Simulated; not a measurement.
In doubt: masses and optical values from hybrid runs of this build are listed as unsure (in some of the runs), which bears on the screening that GW takes from such a start.

Consider HgS (P3_221).

Symmetry: P3_221, No. 154, trigonal system. Conventional cell: a = 4.431 Å, b = 4.431 Å, c = 9.746 Å, α = 90.00°, β = 90.00°, γ = 120.00°. Nearest to Hg lie 2 S at 2.39 Å. Nearest to S lie 2 Hg at 2.39 Å. Farther neighbours and most contacts between anions are not listed.

```
Hg S
1.0
     4.43071    0.00000    0.00000
    -2.21535    3.83711    0.00000
     0.00000    0.00000    9.74559
Hg S
3 3
Direct
  0.24155 0.00000 0.66667
  0.75845 0.75845 0.00000
  0.00000 0.24155 0.33333
  0.54349 0.00000 0.16667
  0.45651 0.45651 0.50000
  0.00000 0.54349 0.83333
```

The cell and positions are those that the Materials Project relaxed with its own functionals (PBE, PBE+U or r2SCAN), kept fixed. Spin-orbit coupling is left out unless a run names it. PAW set soft_2, made with PBE.

Gaps computed with an electronic-structure code without a self-energy: HSE06 2.61 eV, PBE0 3.28 eV and LDA 1.54 eV.

**Question.** Estimate the G0W0@HSE06 gap with 6×6×2 mesh, 457 empty bands, screening to 114 eV, default PAW files.

About 3.14 eV: on its mesh the run moves the gap from 2.63 eV by +0.53 eV, and the mesh misses the edges by 0.02 eV. Among the scalar-relativistic levels given, PBE0 is nearest (+0.14 eV). Bands and cutoff are finite, so the gap is not at the basis limit. The miss can reach some tenths of an eV and take either sign; the mesh is an error of its own. The many-body steps are scalar-relativistic: spin-orbit coupling is not in them.

Measured cost of this study's runs, whether or not they are used above (HgS, 6 atoms, k-mesh 6×6×2, cutoff 420 eV), all on 1 × NVIDIA H100 80GB HBM3 (shared by up to 3 runs) with 3 threads of AMD EPYC 7R13 (Zen 3), shared host:

| run | level | empty bands | screening cutoff | frequencies | wall time |
| --- | --- | --- | --- | --- | --- |
| SCF and bands | HSE06 | – | – | – | 29 s |
| G0W0 | HSE06 | 457 | 114 eV | contour deformation | 1.8 min |
| SCF and bands | PBE0 | – | – | – | 16 s |
| SCF and bands | LDA | – | – | – | 1.8 s |

[Paths, hosts, dates, memory and timing lines, banners, echoed tables and standing remarks are left out of the program output.]

[Logs are printed without paths, hosts, clocks, repeated set-up lines and the standing remarks that a program may print on its own settings, such as how far it seeks lower states.]

[Runs of the session that timed out or met a known fault of the program may be left out.]

[Cells called generated may have been cut or substituted from an entry of the Crystallography Open Database or the Materials Project.]

[Hosts, paths, dates, database ids (printed as entryN), source tags and the programs' standing remarks are cut or masked in the printed files.]
